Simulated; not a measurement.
## MnNiBi2O6: parallel and opposed starts

Wanted: the moments of MnNiBi2O6 and the energy of each order that was tried.

Main program and level: unnamed code; PBEsol with U = 4 eV on Mn d and U = 6 eV on Ni d; plane-wave spin-polarised DFT, collinear, default PAW files, self-consistent single point.

### 1. The starting structure

It takes space group C2 (No. 5, monoclinic). Conventional cell: a = 9.614 Å, b = 5.509 Å, c = 9.670 Å, α = 90.00°, β = 108.09°, γ = 90.00°. Mn has 6 O at 1.93 to 1.96 Å nearest. Nearest to Ni lie 6 O at 2.07 to 2.10 Å. Ni has 6 O at 2.08 to 2.10 Å nearest. Bi has 6 O at 2.26 to 2.75 Å nearest. Nearest to Bi lie 5 O at 2.27 to 2.68 Å. O has 1 Mn at 1.96 Å and 1 Ni at 2.10 Å and 2 Bi at 2.31 to 2.46 Å nearest. Farther neighbours and most contacts between anions are not listed.

### 2. Run 1 (ferro ++++)

The first start has every moment pointing the same way.

input.yaml

```yaml
crystal:
  lattice:
    - [4.807024, -2.754427, 0.0]
    - [4.807024, 2.754427, 0.0]
    - [-3.002412, 0.0, 9.19226]
  atoms:
    - { symbol: Mn, position: [0.749581, 0.746334, 0.250856], spin: 4.5 }
    - { symbol: Mn, position: [0.253666, 0.250419, 0.749144], spin: 4.5 }
    - { symbol: Ni, position: [0.993905, 0.006095, 0.0], spin: 2.0 }
    - { symbol: Ni, position: [0.514328, 0.485672, 0.5], spin: 2.0 }
    - { symbol: Bi, position: [0.83908, 0.890983, 0.625717] }
    - { symbol: Bi, position: [0.109017, 0.16092, 0.374283] }
    - { symbol: Bi, position: [0.670697, 0.595168, 0.876618] }
    - { symbol: Bi, position: [0.404832, 0.329303, 0.123382] }
    - { symbol: O, position: [0.854979, 0.960774, 0.169219] }
    - { symbol: O, position: [0.039226, 0.145021, 0.830781] }
    - { symbol: O, position: [0.641811, 0.531616, 0.329688] }
    - { symbol: O, position: [0.468384, 0.358189, 0.670312] }
    - { symbol: O, position: [0.121981, 0.558897, 0.369509] }
    - { symbol: O, position: [0.441103, 0.878019, 0.630491] }
    - { symbol: O, position: [0.939301, 0.373601, 0.590685] }
    - { symbol: O, position: [0.626399, 0.060699, 0.409315] }
    - { symbol: O, position: [0.868102, 0.430893, 0.093599] }
    - { symbol: O, position: [0.569107, 0.131898, 0.906401] }
    - { symbol: O, position: [0.060742, 0.623239, 0.865932] }
    - { symbol: O, position: [0.376761, 0.939258, 0.134068] }
magnetization:
  spin_polarized: true
kpoints:
  mp_grid: { grid: [8, 8, 4] }
hamiltonian:
  xc: pbesol
  hubbard:
    sites:
      - { species: Mn, l: d, u_eff: 4.0 }
      - { species: Ni, l: d, u_eff: 6.0 }
    projectors: ortho-atomic
scf:
  occupations: { method: fermi_dirac, width: 0.05 }
checkpoint:
  write: ground.run
  compress: false
  write_wavefunctions: false
  write_every: 100000
```

Started as:

```sh
dft run input.yaml --threads 16 --pin off --max-ram 30720MiB --backend cpu --events-out ev --progress --plain --runs-dir out
```

Numbers of over 12 decimals in the logs are rounded to 6 here.

Output:

```text
Engine: dft, aarch64-unknown-linux-gnu
Pseudopotentials: kind: paw
Pseudopotential: Mn, paw, valence charge 15, recommended cutoff 420 eV (normal), Mn.paw
Pseudopotential: Ni, paw, valence charge 18, recommended cutoff 420 eV (normal), Ni.paw
Pseudopotential: Bi, paw, valence charge 15, recommended cutoff 420 eV (normal), Bi.paw
Pseudopotential: O, paw, valence charge 6, recommended cutoff 420 eV (normal), O.paw
Functional definition: PBEsol
  exchange = pbesol_x
  correlation = pbesol_c
Crystal: 20 atoms, lattice volume = 243.422 Å³
Basis set: ecut = 420 eV, 4753 PW (Γ)
Bands: 127, of which v1, the nominal top of the filled ones, is band 99 counted from 1 (98 counted from 0)
Symmetry: 2 space group operations
Space group: C2 (ITA 5), of the structure as read, at distance tolerance 6.2e-5 Å
Magnetic group: BNS 5.13 (UNI 20), of the structure as read, at distance tolerance 6.2e-5 Å
k-points: 78 of 256 (time reversal used)
Non-local potential: Mn, projectors of the file, l = 0: 3, l = 1: 2, l = 2: 3, l = 3: 1
Non-local potential: Ni, projectors of the file, l = 0: 3, l = 1: 2, l = 2: 3, l = 3: 1
Non-local potential: Bi, projectors of the file, l = 0: 2, l = 1: 2, l = 2: 2, l = 3: 2
Non-local potential: O, projectors of the file, l = 0: 2, l = 1: 2, l = 2: 1
PAW form: soft (Blöchl's): semilocal exchange-correlation on the pseudo side does not see the compensation charge
PAW frozen core: Mn, regenerated for the run's functional, and the local potential with it (the file was generated under x = pbe(κ = 0.804, μ = 0.219515), c = pbe(β = 0.066725))
PAW frozen core: Ni, regenerated for the run's functional, and the local potential with it (the file was generated under x = pbe(κ = 0.804, μ = 0.219515), c = pbe(β = 0.066725))
PAW frozen core: Bi, regenerated for the run's functional, and the local potential with it (the file was generated under x = pbe(κ = 0.804, μ = 0.219515), c = pbe(β = 0.066725))
PAW frozen core: O, regenerated for the run's functional, and the local potential with it (the file was generated under x = pbe(κ = 0.804, μ = 0.219515), c = pbe(β = 0.066725))
PAW one-centre angular grid: Mn, 590 points (default); XC on 64 Gauss nodes
PAW one-centre angular grid: Ni, 590 points (default); XC on 64 Gauss nodes
PAW one-centre angular grid: Bi, 590 points (default); XC on 64 Gauss nodes
PAW one-centre angular grid: O, 110 points (default); XC on 64 Gauss nodes
Initial density: superposition of atomic densities (chi_scale 0.1, normalization cell, long waves kept (reshape's long-wave potential 0.03 eV rms))
Starting moments: Σ|m| = 13 μB on 4 of 20 sites
Initial wavefunctions: pseudopotential atomic-orbital guess
Functional: x = pbesol(κ = 0.804, μ = 0.123457), c = pbesol(β = 0.046)
SCF iter   1: F=—  HF=-75043.351312 eV  |F-HF|=—  |Δ(HF+E_count)|=         —  Δρ=2.04e-1 (↑6.31e-2 ↓2.04e-1)  dr2=1.41e2  dr2_m=1.55e1  M=6.421 μB ∫|m|=8.370 μB  β_m=0.30  ethr=3.10e-3  ⟨swp⟩=5.7  Hψ=69364  notcnv=0  defer=568
preconditioner: auto → Kerker (q_TF=auto, 2.636 Å⁻¹)  [metal: Δε(μ)=0.005 eV  Ē_g=15.709 eV  σ=0.050 eV  W_gap=0.03  n_scr=70 (ndim 8)  ℏωp=30.7 eV  f_vac=0.000  D(μ)=12.31/eV (n_scr^D=110)]
spin=Collinear: Kerker preconditioning applied to the charge; magnetization (m = ρ↑ − ρ↓) channel mixes plain (no charge-response kernel on spin).
SCF iter   2: F=—  HF=-75029.234578 eV  |F-HF|=—  |Δ(HF+E_count)|=    1.41e1  Δρ=5.20e-2 (↑3.94e-2 ↓5.20e-2)  dr2=8.67e0  dr2_m=9.04e-1  M=10.280 μB ∫|m|=11.370 μB  β_m=0.30  ethr=3.10e-3  ⟨swp⟩=3.6  Hψ=45062  notcnv=0  defer=2561
SCF iter   3: F=—  HF=-75029.658512 eV  |F-HF|=—  |Δ(HF+E_count)|=   4.24e-1  Δρ=2.89e-2 (↑2.70e-2 ↓2.89e-2)  dr2=3.47e0  dr2_m=7.01e-1  M=10.000 μB ∫|m|=11.174 μB  β_m=0.30  ethr=3.10e-3  ⟨swp⟩=2.5  Hψ=39865  notcnv=0  defer=2561
SCF iter   4: F=—  HF=-75030.345440 eV  |F-HF|=—  |Δ(HF+E_count)|=   6.87e-1  Δρ=2.24e-2 (↑1.72e-2 ↓2.24e-2)  dr2=1.32e0  dr2_m=5.05e-1  M=10.000 μB ∫|m|=11.304 μB  β_m=0.30  ethr=1.75e-3  ⟨swp⟩=2.5  Hψ=28537  notcnv=0  defer=2647
SCF iter   5: F=—  HF=-75031.151699 eV  |F-HF|=—  |Δ(HF+E_count)|=   8.06e-1  Δρ=1.73e-2 (↑1.39e-2 ↓1.73e-2)  dr2=2.22e-1  dr2_m=4.77e-1  M=10.000 μB ∫|m|=11.431 μB  β_m=0.30  ethr=6.66e-4  ⟨swp⟩=3.1  Hψ=34900  notcnv=0  defer=2648
SCF iter   6: F=—  HF=-75031.785135 eV  |F-HF|=—  |Δ(HF+E_count)|=   6.33e-1  Δρ=1.99e-2 (↑1.43e-2 ↓1.99e-2)  dr2=6.12e-1  dr2_m=4.99e-1  M=10.000 μB ∫|m|=11.486 μB  β_m=0.30  ethr=1.12e-4  ⟨swp⟩=3.2  Hψ=37167  notcnv=0  defer=2683
SCF iter   7: F=—  HF=-75032.088379 eV  |F-HF|=—  |Δ(HF+E_count)|=   3.03e-1  Δρ=1.42e-2 (↑9.69e-3 ↓1.42e-2)  dr2=1.56e-1  dr2_m=3.01e-1  M=10.000 μB ∫|m|=11.504 μB  β_m=0.30  ethr=1.12e-4  ⟨swp⟩=2.5  Hψ=32946  notcnv=0  defer=2720
SCF iter   8: F=—  HF=-75032.300733 eV  |F-HF|=—  |Δ(HF+E_count)|=   2.12e-1  Δρ=1.09e-2 (↑8.38e-3 ↓1.09e-2)  dr2=7.19e-2  dr2_m=2.00e-1  M=10.000 μB ∫|m|=11.494 μB  β_m=0.30  ethr=7.90e-5  ⟨swp⟩=2.2  Hψ=27021  notcnv=0  defer=2712
SCF iter   9: F=—  HF=-75032.425361 eV  |F-HF|=—  |Δ(HF+E_count)|=   1.25e-1  Δρ=8.71e-3 (↑8.71e-3 ↓5.87e-3)  dr2=2.37e-2  dr2_m=1.13e-1  M=10.000 μB ∫|m|=11.443 μB  β_m=0.30  ethr=3.63e-5  ⟨swp⟩=2.3  Hψ=34068  notcnv=0  defer=2712
SCF iter  10: F=—  HF=-75032.494698 eV  |F-HF|=—  |Δ(HF+E_count)|=   6.93e-2  Δρ=6.70e-3 (↑6.70e-3 ↓6.31e-3)  dr2=1.48e-2  dr2_m=9.10e-2  M=10.000 μB ∫|m|=11.441 μB  β_m=0.30  ethr=1.19e-5  ⟨swp⟩=2.2  Hψ=35901  notcnv=0  defer=2706
[...]
spin-set hold released at iteration 10 (site moments contracting): the magnetisation degrees of freedom join the quasi-Newton model from the next iteration; the mixer history was flushed
[...]
SCF iter  16: F=—  HF=-75032.619907 eV  |F-HF|=—  |Δ(HF+E_count)|=   1.56e-4  Δρ=1.22e-4 (↑9.89e-5 ↓1.22e-4)  dr2=4.97e-5  dr2_m=1.39e-5  M=10.000 μB ∫|m|=11.264 μB  β_m=0.75  ethr=2.89e-7  ⟨swp⟩=2.0  Hψ=33093  notcnv=0  defer=2672
SCF iter  17: F=—  HF=-75032.619913 eV  |F-HF|=—  |Δ(HF+E_count)|=   5.71e-6  Δρ=5.05e-5 (↑4.74e-5 ↓5.05e-5)  dr2=8.29e-6  dr2_m=1.39e-6  M=10.000 μB ∫|m|=11.261 μB  β_m=0.87  ethr=2.51e-8  ⟨swp⟩=2.0  Hψ=34004  notcnv=0  defer=2671
SCF iter  18: F=—  HF=-75032.619920 eV  |F-HF|=—  |Δ(HF+E_count)|=   7.02e-6  Δρ=3.38e-5 (↑1.52e-5 ↓3.38e-5)  dr2=2.26e-6  dr2_m=4.55e-7  M=10.000 μB ∫|m|=11.260 μB  β_m=0.93  ethr=4.19e-9  ⟨swp⟩=2.0  Hψ=26358  notcnv=0  defer=2671
SCF iter  19: F=—  HF=-75032.619926 eV  |F-HF|=—  |Δ(HF+E_count)|=   5.81e-6  Δρ=2.46e-5 (↑1.75e-5 ↓2.46e-5)  dr2=2.45e-6  dr2_m=2.01e-7  M=10.000 μB ∫|m|=11.259 μB  β_m=0.97  ethr=1.14e-9  ⟨swp⟩=2.2  Hψ=32276  notcnv=0  defer=2671
SCF iter  20: F=—  HF=-75032.619929 eV  |F-HF|=—  |Δ(HF+E_count)|=   2.76e-6  Δρ=1.97e-5 (↑1.23e-5 ↓1.97e-5)  dr2=1.12e-6  dr2_m=1.44e-7  M=10.000 μB ∫|m|=11.259 μB  β_m=0.98  ethr=1.14e-9  ⟨swp⟩=2.1  Hψ=32440  notcnv=0  defer=2671
SCF iter  21: F=—  HF=-75032.619932 eV  |F-HF|=—  |Δ(HF+E_count)|=   3.11e-6  Δρ=1.23e-5 (↑9.55e-6 ↓1.23e-5)  dr2=5.11e-7  dr2_m=5.74e-8  M=10.000 μB ∫|m|=11.259 μB  β_m=0.99  ethr=5.66e-10  ⟨swp⟩=2.4  Hψ=33239  notcnv=0  defer=2671
SCF iter  22: F=—  HF=-75032.619934 eV  |F-HF|=—  |Δ(HF+E_count)|=   2.04e-6  Δρ=1.44e-5 (↑1.44e-5 ↓1.15e-5)  dr2=1.22e-6  dr2_m=3.21e-8  M=10.000 μB ∫|m|=11.260 μB  β_m=0.82  ethr=2.58e-10  ⟨swp⟩=2.5  Hψ=33539  notcnv=0  defer=2671
SCF iter  23: F=-75032.619934 eV  HF=-75032.619934 eV  |F-HF|=2.10e-9  |Δ(HF+E_count)|=   3.72e-8  Δρ=4.99e-6 (↑2.36e-6 ↓4.99e-6)  dr2=5.90e-8  dr2_m=1.37e-8  M=10.000 μB ∫|m|=11.260 μB  ethr=5.05e-11  ⟨swp⟩=1.5  Hψ=53986  notcnv=0
SCF 1 converged in 23 iterations: F = -75032.619934 eV  dr2 = 5.90e-8
  greatest PAW one-centre occupation: 1.002 electrons in one spin orbital (limit 2), on the Ni atom at site 2 (counted from 0), in its partial waves of l = 1
Symmetry: 1 space group operations
k-points: 132 of 256 (time reversal used)
Initial density: read from a saved state, or passed on in memory by an earlier SCF of this step, an earlier step, the calling program or the single point that the run made first
Starting moments: Σ|m| = 13 μB on 4 of 20 sites; this step starts from the density that it was given
Initial wavefunctions: those read from a saved state, or passed on in memory by an earlier step or the calling program
iter 1 solved again at ethr=2.98e-11 eV; its pass at ethr=5.05e-7 eV (dr2=5.90e-8 eV) is discarded
SCF iter   1: F=—  HF=-75032.619934 eV  |F-HF|=—  |Δ(HF+E_count)|=         —  Δρ=4.99e-6 (↑2.36e-6 ↓4.99e-6)  dr2=5.90e-8  dr2_m=1.37e-8  M=10.000 μB ∫|m|=11.260 μB  ethr=2.98e-11  ⟨swp⟩=1.0  Hψ=152588  notcnv=0
preconditioner: auto → Resta (q_TF=auto, 2.636 Å⁻¹)  ε∞=4.8  [insulator: Δε(μ)=0.687 eV  Ē_g=15.743 eV  σ=0.050 eV  W_gap=1.00  n_scr=70 (ndim 8)  ℏωp=30.7 eV  f_vac=0.004  D(μ)=0.00/eV (n_scr^D=0)  ε∞_Penn≈4.8]
spin=Collinear: Resta preconditioning applied to the charge; magnetization (m = ρ↑ − ρ↓) channel mixes plain (no charge-response kernel on spin).
an SCF along what the orbitals of the run's state read of its open shells (or to have them read: on a GPU, or by another smearing), with 1 of the crystal's symmetry operations given up (132 k-points in place of 78), reached no lower state that the run goes on to. This is no proof of a minimum
SCF converged after 23 iterations
Magnetization: 10.0000 μB (104.0000 up, 94.0000 down)
Absolute magnetization: 11.2996 μB (∫|ρ↑−ρ↓|, with the PAW one-centre terms)
Spin contamination: 0.3884 ħ² per cell (⟨S²⟩ above its minimum at these occupations)
Per-site moments (μB) at R_I (Å): [(2.912431, 0.798109), (2.912431, 0.798109), (1.658525, 0.855357), (1.658283, 0.856418), (0.00695308, 0.930242), (0.00695308, 0.930242), (0.00728408, 0.938235), (0.00728408, 0.938235), (-0.026606, 0.807377), (-0.026606, 0.807377), (-0.029039, 0.804626), (-0.029039, 0.804626), (-0.022312, 0.809532), (-0.022312, 0.809532), (-0.023224, 0.800998), (-0.023224, 0.800998), (-0.023030, 0.798109), (-0.023030, 0.798109), (-0.022689, 0.808870), (-0.022689, 0.808870)]
Free energy (F): -75032.619934 eV
Harris-Foulkes:  -75032.619934 eV  (|F-HF|=2.10e-9)
Internal energy: -75032.619897 eV  (E = F + TS)
E sigma→0 (E₀):  -75032.619916 eV
Entropy (-TS):   -0.000036 eV (-0.002 meV/atom)
Fermi energy:    11.401252 eV
--- Per-component energies (eV) ---
  E_band       = -1566.373015
  E_kinetic    = 4431.519529
  E_local      = -21893.697269  (includes V_loc(G=0)·N_el)
  E_nonlocal   = 4606.867052
  E_hartree    = 8370.590304
  E_xc         = -1864.237760
  E_vxc        = -2198.804425  (∫ρ·V_xc dr)
  E_hubbard    = 6.675730  (on-site DFT+U / exact-exchange correction)
  E_vhub       = -56.783643  (the Hubbard potential's part of the band-sum identity)
  E_paw        = -49584.112591  (= ΣΔE_a)
  E_vpaw       = -3196.700854  (= ΣTr[D̂ρ^β])
  E_aug_tail   = 0.028157  (compensation charges beyond the density's cutoff)
  E_ewald      = -19107.769393
  E_core_change = 1.516342  (= ΣΔE_core)
  E_smearing   = -0.000036  (= −TS)
  E_closure    = 0.000000  (closes the sum)
  Σ components = -75032.619934   (vs F -75032.619934, Δ=0.00e0)
Occupation matrices written to <dir>
```

Run time: 2.2 min. Hardware: 16 threads of Arm Neoverse V2, shared host; peak memory 13 GiB.

Site moment by atom:

```
atom  site moment (μB)
 Mn1              2.91
 Mn2              2.91
 Ni3              1.66
 Ni4              1.66
 Bi5              0.01
 Bi6              0.01
 Bi7              0.01
 Bi8              0.01
  O9             -0.03
 O10             -0.03
 O11             -0.03
 O12             -0.03
 O13             -0.02
 O14             -0.02
 O15             -0.02
 O16             -0.02
 O17             -0.02
 O18             -0.02
 O19             -0.02
 O20             -0.02
```

The run ends ferromagnetic, with moments up to 2.91 μB.

### 3. Start 2: ferri +++−

Now an order with opposed moments, at the same cutoff and smearing.

The shells start from the occupation matrices of the lowest run so far, in the hope that the orders share one orbital state.

Edit input.yaml of step 2 so:

```diff
@@ -9,3 +9,3 @@
     - { symbol: Ni, position: [0.993905, 0.006095, 0.0], spin: 2.0 }
-    - { symbol: Ni, position: [0.514328, 0.485672, 0.5], spin: 2.0 }
+    - { symbol: Ni, position: [0.514328, 0.485672, 0.5], spin: -2.0 }
     - { symbol: Bi, position: [0.83908, 0.890983, 0.625717] }
@@ -33,5 +33,64 @@
   hubbard:
+    occupation_matrices:
+      a0_more:
+        matrix:
+          - [0.945, 0.0684, 0.0823, 0.0711, -0.0098]
+          - [0.0684, 0.8571, -0.0257, -0.1628, -0.0388]
+          - [0.0823, -0.0257, 0.6892, 0.0128, 0.1206]
+          - [0.0711, -0.1628, 0.0128, 0.7975, -0.0642]
+          - [-0.0098, -0.0388, 0.1206, -0.0642, 0.9308]
+      a0_less:
+        matrix:
+          - [0.1325, -0.0352, -0.034, -0.0288, 0.0072]
+          - [-0.0352, 0.1851, 0.0156, 0.0832, 0.0137]
+          - [-0.034, 0.0156, 0.2603, 0.0002, -0.0645]
+          - [-0.0288, 0.0832, 0.0002, 0.2026, 0.0294]
+          - [0.0072, 0.0137, -0.0645, 0.0294, 0.139]
+      a1_more:
+        matrix:
+          - [0.945, 0.0684, -0.0823, 0.0711, 0.0098]
+          - [0.0684, 0.8571, 0.0257, -0.1628, 0.0388]
+          - [-0.0823, 0.0257, 0.6892, -0.0128, 0.1206]
+          - [0.0711, -0.1628, -0.0128, 0.7975, 0.0642]
+          - [0.0098, 0.0388, 0.1206, 0.0642, 0.9308]
+      a1_less:
+        matrix:
+          - [0.1325, -0.0352, 0.034, -0.0288, -0.0072]
+          - [-0.0352, 0.1851, -0.0156, 0.0832, -0.0137]
+          - [0.034, -0.0156, 0.2603, -0.0002, -0.0645]
+          - [-0.0288, 0.0832, -0.0002, 0.2026, -0.0294]
+          - [-0.0072, -0.0137, -0.0645, -0.0294, 0.139]
+      a2_more:
+        matrix:
+          - [0.9953, -0.004, 0.0, -0.0014, 0.0]
+          - [-0.004, 0.9878, 0.0, -0.0015, 0.0]
+          - [0.0, 0.0, 0.9927, 0.0, 0.0056]
+          - [-0.0014, -0.0015, 0.0, 0.9972, 0.0]
+          - [0.0, 0.0, 0.0056, 0.0, 0.9894]
+      a2_less:
+        matrix:
+          - [0.9345, -0.1994, 0.0, -0.0887, 0.0]
+          - [-0.1994, 0.3438, 0.0, -0.2878, 0.0]
+          - [0.0, 0.0, 0.5892, 0.0, 0.418]
+          - [-0.0887, -0.2878, 0.0, 0.8679, 0.0]
+          - [0.0, 0.0, 0.418, 0.0, 0.5649]
+      a3_more:
+        matrix:
+          - [0.9945, -0.0053, 0.0, -0.0013, 0.0]
+          - [-0.0053, 0.9873, 0.0, -0.0016, 0.0]
+          - [0.0, 0.0, 0.9933, 0.0, 0.0052]
+          - [-0.0013, -0.0016, 0.0, 0.9975, 0.0]
+          - [0.0, 0.0, 0.0052, 0.0, 0.9895]
+      a3_less:
+        matrix:
+          - [0.9151, -0.2269, 0.0, -0.0954, 0.0]
+          - [-0.2269, 0.3554, 0.0, -0.2681, 0.0]
+          - [0.0, 0.0, 0.6126, 0.0, 0.4197]
+          - [-0.0954, -0.2681, 0.0, 0.8828, 0.0]
+          - [0.0, 0.0, 0.4197, 0.0, 0.535]
     sites:
-      - { species: Mn, l: d, u_eff: 4.0 }
-      - { species: Ni, l: d, u_eff: 6.0 }
+      - { site: 0, l: d, u_eff: 4.0, starting_ns: [{ spin: up, occupation_matrix: a0_more }, { spin: down, occupation_matrix: a0_less }] }
+      - { site: 1, l: d, u_eff: 4.0, starting_ns: [{ spin: up, occupation_matrix: a1_more }, { spin: down, occupation_matrix: a1_less }] }
+      - { site: 2, l: d, u_eff: 6.0, starting_ns: [{ spin: up, occupation_matrix: a2_more }, { spin: down, occupation_matrix: a2_less }] }
+      - { site: 3, l: d, u_eff: 6.0, starting_ns: [{ spin: up, occupation_matrix: a3_less }, { spin: down, occupation_matrix: a3_more }] }
     projectors: ortho-atomic
@@ -39,2 +98,3 @@
   occupations: { method: fermi_dirac, width: 0.05 }
+  lower_state_search: "off"
 checkpoint:
```

Output:

```text
[...]
Crystal: 20 atoms, lattice volume = 243.422 Å³
Basis set: ecut = 420 eV, 4753 PW (Γ)
Bands: 127, of which v1, the nominal top of the filled ones, is band 99 counted from 1 (98 counted from 0)
Symmetry: 2 space group operations
[...]
k-points: 78 of 256 (time reversal used)
[...]
Starting moments: Σ|m| = 13 μB on 4 of 20 sites
[...]
SCF iter   1: F=—  HF=-75041.382182 eV  |F-HF|=—  |Δ(HF+E_count)|=         —  Δρ=1.44e-1 (↑1.16e-1 ↓1.44e-1)  dr2=1.14e2  dr2_m=9.99e0  M=6.160 μB ∫|m|=8.561 μB  β_m=0.30  ethr=3.10e-3  ⟨swp⟩=5.5  Hψ=68275  notcnv=0  defer=1014
[...]
SCF iter  20: F=-75032.450078 eV  HF=-75032.450078 eV  |F-HF|=1.57e-9  |Δ(HF+E_count)|=   6.32e-8  Δρ=3.51e-6 (↑3.51e-6 ↓2.91e-6)  dr2=2.69e-8  dr2_m=1.09e-8  M=6.000 μB ∫|m|=11.143 μB  ethr=5.05e-11  ⟨swp⟩=2.0  Hψ=55095  notcnv=0
SCF 1 converged in 20 iterations: F = -75032.450078 eV  dr2 = 2.69e-8
[...]
SCF converged after 20 iterations
Magnetization: 6.0000 μB (102.0000 up, 96.0000 down)
Absolute magnetization: 11.1711 μB (∫|ρ↑−ρ↓|, with the PAW one-centre terms)
[...]
Per-site moments (μB) at R_I (Å): [(2.821826, 0.798109), (2.821826, 0.798109), (1.653532, 0.855357), (-1.695139, 0.856418), (0.0068789, 0.930242), (0.0068789, 0.930242), (0.00673988, 0.938235), (0.00673988, 0.938235), (-0.035199, 0.807377), (-0.035199, 0.807377), (-0.071368, 0.804626), (-0.071368, 0.804626), (-0.051086, 0.809532), (-0.051086, 0.809532), (-0.067541, 0.800998), (-0.067541, 0.800998), (-0.032543, 0.798109), (-0.032543, 0.798109), (-0.033124, 0.808870), (-0.033124, 0.808870)]
Free energy (F): -75032.450078 eV
[...]
Internal energy: -75032.450050 eV  (E = F + TS)
E sigma→0 (E₀):  -75032.450064 eV
Entropy (-TS):   -0.000028 eV (-0.001 meV/atom)
Fermi energy:    11.428212 eV
[...]
--- Specified on-site occupations, and those of the state reported ---
  electrons in the specified blocks: 26.8039 specified, 26.8197 found
  site 3 (l=d) ↑: largest change of an orbital's occupation 0.0429; electrons 3.3009 specified, 3.2851 found; spectral distance 0.0082
[...]
site 1 (l=d) ↓: largest change of an orbital's occupation 0.0244; electrons 0.9195 specified, 0.9735 found; spectral distance 0.0312
[...]
Occupation matrices written to <dir>
```

It took 73 s on 16 threads; peak memory 5.2 GiB.

Site moment by atom:

```
atom  site moment (μB)
 Mn1              2.82
 Mn2              2.82
 Ni3              1.65
 Ni4             -1.70
 Bi5              0.01
 Bi6              0.01
 Bi7              0.01
 Bi8              0.01
  O9             -0.04
 O10             -0.04
 O11             -0.07
 O12             -0.07
 O13             -0.05
 O14             -0.05
 O15             -0.07
 O16             -0.07
 O17             -0.03
 O18             -0.03
 O19             -0.03
 O20             -0.03
```

The run ends ferrimagnetic, with moments up to 2.82 μB, 8.49 meV an atom above the first run in free energy.

[end of part 1 of 2]

[Logs and program files are shortened in this print: banners, set-up blocks, solver, clock and traceback lines can be left out without a mark of their own.]

[Logs are printed without paths, hosts, clocks, repeated set-up lines and the standing remarks that a program may print on its own settings, such as how far it seeks lower states.]

[Hosts, paths, dates, database ids (printed as entryN), source tags and the programs' standing remarks are cut or masked in the printed files.]

[Where a cell is said to come from a database of computed structures, the database is the Materials Project.]
